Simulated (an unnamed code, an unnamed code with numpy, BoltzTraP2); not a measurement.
# Strain and the band edges of AgI

Aim: how do the band edges of AgI move and split under small strains?

Program: the unnamed code. Level of theory: DFT LDA, scalar-relativistic, plane waves, PAW. Results are calculated unless marked as measured.

This is a report of a sequence of runs, with most program output left out.

### 1. The starting structure

It takes space group P4/nmm (No. 129, tetragonal). Conventional cell: a = 4.580 Å, b = 4.580 Å, c = 6.000 Å, α = 90.00°, β = 90.00°, γ = 90.00°. Nearest to Ag lie 4 I at 2.91 Å and 4 Ag at 3.24 Å. Nearest to I lie 4 Ag at 2.91 Å. Farther neighbours and most contacts between anions are not listed.

### 2. Run at the given cell

The cell keeps its given size, so that the results do not carry the functional's error in volume. The ions relax in it.

File input.yaml:

```yaml
crystal:
  lattice:
    - [4.58, 0.0, 0.0]
    - [0.0, 4.58, 0.0]
    - [0.0, 0.0, 6.0]
  atoms:
    - { symbol: Ag, position: [0.0, 0.0, 0.0] }
    - { symbol: Ag, position: [0.5, 0.5, 0.0] }
    - { symbol: I, position: [0.5, 0.0, 0.3] }
    - { symbol: I, position: [0.0, 0.5, 0.7] }
kpoints:
  mp_grid: { grid: [6, 6, 6] }
hamiltonian:
  xc: lda
scf:
  occupations: { method: gaussian, width: 0.02 }
output:
  forces: true
  stress: true
  eigenvalues: true
  populations: true
  write_density: true
  write_potential: true
  elf: true
  volumetric_format: npy
relax:
  adjacent_minimum: "off"
  f_tol: 0.001
  max_steps: 60
```

Command:

```bash
> dft run input.yaml --threads 2 --pin off --max-ram 5120MiB --backend cpu --events-out ev --progress --plain --runs-dir out
```

Run time: 28 s. Hardware: 2 threads of Arm Neoverse V2, shared host; peak memory 0.48 GiB; 55 s of CPU time.

The steps of the relaxation:

```csv
step,energy less that of the first step (eV),largest force component (eV/Å)
1,0.0000,0.6786
2,-0.0589,0.4217
3,-0.0871,0.0596
4,-0.0877,0.0003
5,-0.0877,0.0003
```

The run keeps the 16 symmetry operations that it works with, so distortions that break them were not tested.

The atoms that moved most (Å):

```csv
atom,dx,dy,dz,length
I4,0.000,0.000,0.126,0.126
I3,0.000,0.000,-0.126,0.126
```

Final coordinates:

```xyz
4
Lattice="4.5800 0.0000 0.0000 0.0000 4.5800 0.0000 0.0000 0.0000 6.0000" Properties=species:S:1:pos:R:3 pbc="T T T"
Ag    0.0000    0.0000    0.0000
Ag    2.2900    2.2900    0.0000
I     2.2900    0.0000    1.6742
I     0.0000    2.2900    4.3258
```

Numbers from this step:

```yaml
free_energy: -29628.5273 eV
pressure: -1.813 GPa
energy_per_atom: -7407.1318 eV
volume_per_atom: 31.46 Å³
vbm_k: 0, 0, 0
cbm_k: 0, 0, 0
gap_on_the_ground_state_mesh: 1.265 eV
direct_gap_on_the_ground_state_mesh: 1.265 eV
```

The relaxation ends 22 meV an atom lower, with a largest force component of 2.9e-4 eV/Å.

### 3. Effective masses

Central differences along 13 directions give the curvature at each extremum. Two step lengths are used, which the caption names.

File input.yaml:

```yaml
crystal:
  lattice:
    - [4.58, 0.0, 0.0]
    - [0.0, 4.58, 0.0]
    - [0.0, 0.0, 6.0]
  atoms:
    - { symbol: Ag, position: [0.0, 0.0, 0.0] }
    - { symbol: Ag, position: [0.5, 0.5, 0.0] }
    - { symbol: I, position: [0.5, 0.0, 0.2790326551] }
    - { symbol: I, position: [0.0, 0.5, 0.7209673449] }
kpoints:
  mp_grid: { grid: [6, 6, 6] }
hamiltonian:
  xc: lda
scf:
  occupations: { method: gaussian, width: 0.01 }
  n_extra_bands: 10
output:
  eigenvalues: true
  eigenstates:
    kpoints:
      - [0.0, 0.0, 0.0]
      - [0.005831437, 0.0, 0.0]
      - [0.0, 0.005831437, 0.0]
      - [0.0, 0.0, 0.007639437]
      - [0.004123449, 0.004123449, 0.0]
      - [0.004123449, -0.004123449, 0.0]
      - [0.004123449, 0.0, 0.005401898]
      - [0.004123449, 0.0, -0.005401898]
      [... 98 more points cut here ...]
checkpoint:
  read: start.run
  write: ck
  compress: false
  write_wavefunctions: false
  write_every: 100000
```

The job ended after 14 s (2 threads; peak memory 0.53 GiB).

This step gave:

```yaml
gap: 1.265 eV
least_direct_gap_at_the_extrema: 1.265 eV
```

Principal masses from central differences at 0.008 and 0.03 1/Å; none where several bands meet, where no mass tensor could be fitted or where the gap at the point is too small for a parabola. Band extrema:

```csv
band,point,k1,k2,k3,valleys in the zone,degeneracy,E - E_VBM (eV),direct gap there (eV),m1 (m_e),m2 (m_e),m3 (m_e),DOS mass of one valley (m_e),conductivity mass (m_e),non-parabolicity (1/eV)
conduction,Γ,0,0,0,1,1,1.265,1.265,0.179,0.179,0.235,0.196,0.195,-
valence,Γ,0,0,0,1,2,0,1.265,-,-,-,-,-,-
```

The refined gap is 1.265 eV, within a few meV of the value on the ground-state mesh. Spin–orbit coupling is left out, and with these heavy atoms it can move the edges and change the masses.

### 4. Strained cell: uniform, +0.5 %

Uniform scaling of the cell gives the volume potentials and the stiffness against it.

The cell differs from the one that the last finished run ended in (a 4.580 → 4.603 Å, b 4.580 → 4.603 Å, c 6.000 → 6.030 Å).

File input.yaml:

```yaml
crystal:
  lattice:
    - [4.6029, 0.0, 0.0]
    - [0.0, 4.6029, 0.0]
    - [0.0, 0.0, 6.03]
  atoms:
    - { symbol: Ag, position: [0.0, 0.0, 0.0] }
    - { symbol: Ag, position: [0.5, 0.5, 0.0] }
    - { symbol: I, position: [0.5, 0.0, 0.2790326551] }
    - { symbol: I, position: [0.0, 0.5, 0.7209673449] }
kpoints:
  mp_grid: { grid: [6, 6, 4] }
hamiltonian:
  xc: lda
scf:
  occupations: { method: gaussian, width: 0.01 }
  n_extra_bands: 8
output:
  forces: true
  stress: true
  eigenvalues: true
  eigenstates: { kpoints: [[0.0, 0.0, 0.0], [0.0, 0.0, 0.0]] }
  write_potential: true
  volumetric_format: npy
relax:
  adjacent_minimum: "off"
  f_tol: 0.002
  max_steps: 30
```

The job ended after 20 s (2 threads; peak memory 0.44 GiB).

Relaxation path:

```csv
step,energy less that of the first step (eV),largest force component (eV/Å)
1,0.0000,0.1172
2,-0.0009,0.0955
3,-0.0025,0.0023
4,-0.0025,0.0023
5,-0.0025,0.0005
```

The run keeps the 16 symmetry operations that it works with, so distortions that break them were not tested.

The atoms that moved most (Å):

```csv
atom,dx,dy,dz,length
I3,0.000,0.000,-0.021,0.021
I4,0.000,0.000,0.021,0.021
```

The relaxed structure:

```cif
data_structure
_symmetry_space_group_name_H-M 'P 1'
_symmetry_Int_Tables_number 1
_cell_length_a 4.6029
_cell_length_b 4.6029
_cell_length_c 6.0300
_cell_angle_alpha 90.000
_cell_angle_beta 90.000
_cell_angle_gamma 90.000
_cell_volume 127.76
loop_
_atom_site_label
_atom_site_type_symbol
_atom_site_fract_x
_atom_site_fract_y
_atom_site_fract_z
_atom_site_occupancy
Ag1 Ag 0.00000 0.00000 0.00000 1
Ag2 Ag 0.50000 0.50000 0.00000 1
I3 I 0.50000 0.00000 0.27555 1
I4 I 0.00000 0.50000 0.72445 1
```

From the run's Fermi level; bands 1 to 36 are filled. Levels at the listed points:

```csv
k1,k2,k3,band 34 (eV),band 35 (eV),band 36 (eV),band 37 (eV),band 38 (eV),band 39 (eV)
0,0,0,-1.058,-0.6501,-0.6501,0.65,2.365,2.989
0,0,0,-1.058,-0.6501,-0.6501,0.65,2.365,2.989
```

The pressure is -1.91 GPa.

From the first step to the last the energy fell by 0.002 eV, and the largest move was 0.021 Å (I3 and 1 other atom alike).

### 5. Strained cell: uniform, -0.5 %

The same strain reversed: the difference of the two runs gives the linear term.

The cell differs from the one that the last finished run ended in (a 4.603 → 4.557 Å, b 4.603 → 4.557 Å, c 6.030 → 5.970 Å).

input.yaml: that of step 4 with these lines changed.

```diff
@@ -2,5 +2,5 @@
   lattice:
-    - [4.6029, 0.0, 0.0]
-    - [0.0, 4.6029, 0.0]
-    - [0.0, 0.0, 6.03]
+    - [4.5571, 0.0, 0.0]
+    - [0.0, 4.5571, 0.0]
+    - [0.0, 0.0, 5.97]
   atoms:
```

It took 18 s on 2 threads; peak memory 0.43 GiB.

Step by step:

```csv
step,energy less that of the first step (eV),largest force component (eV/Å)
1,0.0000,0.1237
2,-0.0003,0.1149
3,-0.0025,0.0029
4,-0.0025,0.0029
5,-0.0025,0.0003
```

Forces are held to the 16 operations that the run works with; a distortion that breaks them can't arise in this run.

The atoms that moved most (Å):

```csv
atom,dx,dy,dz,length
I3,0.000,0.000,0.020,0.020
I4,0.000,0.000,-0.020,0.020
```

The relaxed structure:

```xyz
4
Lattice="4.5571 0.0000 0.0000 0.0000 4.5571 0.0000 0.0000 0.0000 5.9700" Properties=species:S:1:pos:R:3 pbc="T T T"
Ag    0.0000    0.0000    0.0000
Ag    2.2786    2.2786    0.0000
I     2.2786    0.0000    1.6861
I     0.0000    2.2786    4.2839
```

From the run's Fermi level; bands 1 to 36 are filled. Levels at the listed points:

```csv
k1,k2,k3,band 34 (eV),band 35 (eV),band 36 (eV),band 37 (eV),band 38 (eV),band 39 (eV)
0,0,0,-1.163,-0.6147,-0.6147,0.6147,2.45,3.071
0,0,0,-1.163,-0.6147,-0.6147,0.6147,2.45,3.071
```

The pressure is -1.69 GPa.

### 6. Strained cell: along x, +0.5 %

A stretch along x gives the potentials and stresses for that axis.

The cell differs from the one that the last finished run ended in (a 4.557 → 4.603 Å, b 4.557 → 4.580 Å, c 5.970 → 6.000 Å).

input.yaml: that of step 5 with these lines changed.

```diff
@@ -2,5 +2,5 @@
   lattice:
-    - [4.5571, 0.0, 0.0]
-    - [0.0, 4.5571, 0.0]
-    - [0.0, 0.0, 5.97]
+    - [4.6029, 0.0, 0.0]
+    - [0.0, 4.58, 0.0]
+    - [0.0, 0.0, 6.0]
   atoms:
```

Run time: 32 s. Hardware: 2 threads; peak memory 0.49 GiB; 63 s of CPU time.

Step by step:

```csv
step,energy less that of the first step (eV),largest force component (eV/Å)
1,0.0000,0.0378
2,-0.0001,0.0326
3,-0.0003,0.0052
4,-0.0003,0.0033
5,-0.0003,0.0002
```

The run keeps the 8 symmetry operations that it works with, so distortions that break them were not tested.

Final coordinates:

```
Ag I
1.0
     4.60290    0.00000    0.00000
     0.00000    4.58000    0.00000
     0.00000    0.00000    6.00000
Ag I
2 2
Direct
  0.00000 0.00000 0.00101
  0.50000 0.50000 0.99899
  0.50000 0.00000 0.27793
  0.00000 0.50000 0.72207
```

From the run's Fermi level; bands 1 to 36 are filled. Levels at the listed points:

```csv
k1,k2,k3,band 34 (eV),band 35 (eV),band 36 (eV),band 37 (eV),band 38 (eV),band 39 (eV)
0,0,0,-1.09,-0.6438,-0.6367,0.6367,2.378,3.013
0,0,0,-1.09,-0.6438,-0.6367,0.6367,2.378,3.013
```

From the first step to the last the energy fell by 0.000 eV, and the largest move was 0.007 Å (I4 and 1 other atom alike).

### 7. Strained cell: along x, -0.5 %

The opposite sign, so that central differences cancel the even orders.

The cell differs from the one that the last finished run ended in (a 4.603 → 4.557 Å).

input.yaml: that of step 6 with these lines changed.

```diff
@@ -2,3 +2,3 @@
   lattice:
-    - [4.6029, 0.0, 0.0]
+    - [4.5571, 0.0, 0.0]
     - [0.0, 4.58, 0.0]
```

It took 33 s on 2 threads; peak memory 0.49 GiB.

Step by step:

```csv
step,energy less that of the first step (eV),largest force component (eV/Å)
1,0.0000,0.0386
2,-0.0001,0.0340
3,-0.0003,0.0054
4,-0.0003,0.0031
5,-0.0003,0.0002
```

Forces are held to the 8 operations that the run works with; a distortion that breaks them can't arise in this run.

Final coordinates:

```cif
data_structure
_symmetry_space_group_name_H-M 'P 1'
_symmetry_Int_Tables_number 1
_cell_length_a 4.5571
_cell_length_b 4.5800
_cell_length_c 6.0000
_cell_angle_alpha 90.000
_cell_angle_beta 90.000
_cell_angle_gamma 90.000
_cell_volume 125.23
loop_
_atom_site_label
_atom_site_type_symbol
_atom_site_fract_x
_atom_site_fract_y
_atom_site_fract_z
_atom_site_occupancy
Ag1 Ag 0.00000 0.00000 0.99897 1
Ag2 Ag 0.50000 0.50000 0.00103 1
I3 I 0.50000 0.00000 0.28010 1
I4 I 0.00000 0.50000 0.71990 1
```

From the run's Fermi level; bands 1 to 36 are filled. Levels at the listed points:

```csv
k1,k2,k3,band 34 (eV),band 35 (eV),band 36 (eV),band 37 (eV),band 38 (eV),band 39 (eV)
0,0,0,-1.132,-0.6313,-0.6243,0.6243,2.433,3.047
0,0,0,-1.132,-0.6313,-0.6243,0.6243,2.433,3.047
```

### 8. Strained cell: along z, +0.5 %

A stretch along z gives the potentials and stresses for that axis.

The cell differs from the one that the last finished run ended in (a 4.557 → 4.580 Å, c 6.000 → 6.030 Å).

input.yaml: that of step 7 with these lines changed.

```diff
@@ -2,5 +2,5 @@
   lattice:
-    - [4.5571, 0.0, 0.0]
+    - [4.58, 0.0, 0.0]
     - [0.0, 4.58, 0.0]
-    - [0.0, 0.0, 6.0]
+    - [0.0, 0.0, 6.03]
   atoms:
```

The job ended after 16 s (2 threads; peak memory 0.44 GiB).

From the run's Fermi level; bands 1 to 36 are filled. Levels at the listed points:

```csv
k1,k2,k3,band 34 (eV),band 35 (eV),band 36 (eV),band 37 (eV),band 38 (eV),band 39 (eV)
0,0,0,-1.099,-0.6375,-0.6375,0.6375,2.422,3.024
0,0,0,-1.099,-0.6375,-0.6375,0.6375,2.422,3.024
```

### 9. Strained cell: along z, -0.5 %

The cell differs from the one that the last finished run ended in (c 6.030 → 5.970 Å).

input.yaml: that of step 8 with these lines changed.

```diff
@@ -4,3 +4,3 @@
     - [0.0, 4.58, 0.0]
-    - [0.0, 0.0, 6.03]
+    - [0.0, 0.0, 5.97]
   atoms:
```

It took 15 s on 2 threads; peak memory 0.44 GiB.

From the run's Fermi level; bands 1 to 36 are filled. Levels at the listed points:

```csv
k1,k2,k3,band 34 (eV),band 35 (eV),band 36 (eV),band 37 (eV),band 38 (eV),band 39 (eV)
0,0,0,-1.12,-0.6271,-0.6271,0.627,2.396,3.036
0,0,0,-1.12,-0.6271,-0.6271,0.627,2.396,3.036
```

### 10. Deformation potentials

Levels of different cells share no zero. Differences between bands need none; single edges are taken against the potential at the nuclei and a deep semicore band.

This step: DFT LDA, scalar-relativistic, plane waves, PAW (unnamed code with numpy post-processing).

This step gave:

```
modulus for uniform scaling (Voigt)     : 7.5 GPa
conduction volume potential             : -0.443 eV, from the deepest semicore band
valence volume potential                : -2.8 eV, from the deepest semicore band
longitudinal constants                  : 26.8, 26.8, 6.3 GPa, along x, y and z of the run's Cartesian frame, ions relaxed
effective acoustic potentials           : 0.61, 2.7 eV, electrons and holes, as the scattering model takes them: the volume part, with a shear part where a uniaxial potential or b and d were obtained; below cubic symmetry the r.m.s. over the strain directions that were run, each counted once
bulk modulus                            : 6 GPa
volume deformation potential of the gap : 2.357 eV, dE_gap/dlnV
pressure coefficient of the gap         : -367.3 meV/GPa
```

Central differences at +-0.005; hydro per unit volume strain; mean over a degenerate set; potential at the nuclei: smooth potential under a Gaussian of 0.2 Å, mean over atoms; neither reference gives absolute potentials. Deformation, by row:

```csv
strain,band,point,kx (Å⁻¹),ky (Å⁻¹),kz (Å⁻¹),"dE/d(strain), from the electrostatic potential at the nuclei (eV)",the same from the deepest semicore band (eV),lowest branch less the mean (eV),highest branch less the mean (eV)
hydro,conduction,Γ,0,0,0,-0.263,-0.443,-,-
hydro,valence,Γ,0,0,0,-2.619,-2.8,0,0
xx,conduction,Γ,0,0,0,-0.522,-0.811,-,-
xx,valence,Γ,0,0,0,-3.006,-3.295,-0.701,0.701
zz,conduction,Γ,0,0,0,0.237,0.282,-,-
zz,valence,Γ,0,0,0,-1.854,-1.809,0,0
```

One per cent more volume, by uniform scaling, moves the gap of 1.26 eV by +24 meV.

### 11. Summary of results

```json
{
 "modulus for uniform scaling (Voigt)": "7.5 GPa",
 "conduction volume potential": "-0.443 eV, from the deepest semicore band",
 "valence volume potential": "-2.8 eV, from the deepest semicore band",
 "longitudinal constants": "26.8, 26.8, 6.3 GPa, along x, y and z of the run's Cartesian frame, ions relaxed",
 "effective acoustic potentials": "0.61, 2.7 eV, electrons and holes, as the scattering model takes them: the volume part, with a shear part where a uniaxial potential or b and d were obtained; below cubic symmetry the r.m.s. over the strain directions that were run, each counted once",
 "bulk modulus": "6 GPa",
 "volume deformation potential of the gap": "2.357 eV, dE_gap/dlnV",
 "pressure coefficient of the gap": "-367.3 meV/GPa"
}
```

What this shows: The gap changes by 2.36 eV per unit of uniform volume strain, and by -367 meV per GPa of hydrostatic pressure. Uniform shrinking of the cell narrows the gap. Differences between bands need no reference. Shifts of a single edge depend on the reference, and neither one used here is absolute. Spin–orbit coupling is left out, which can shift and split bands of the heavier elements. A zone-centre mode is imaginary: this structure is unstable and would distort. The cell is held at the given size, where this functional leaves a pressure of -1.8 GPa; gaps, masses and elastic constants belong to that cell. Below cubic symmetry pressure strains the axes unequally, so the pressure coefficient is built from the potentials along the axes and differs from −a/B.

[Launcher and loader lines and one remark on files are left out of these logs.]

[Logs are printed without paths, hosts, clocks, repeated set-up lines and the standing remarks that a program may print on its own settings, such as how far it seeks lower states.]

[Hosts, paths, dates, database ids (printed as entryN), source tags and the programs' standing remarks are cut or masked in the printed files.]
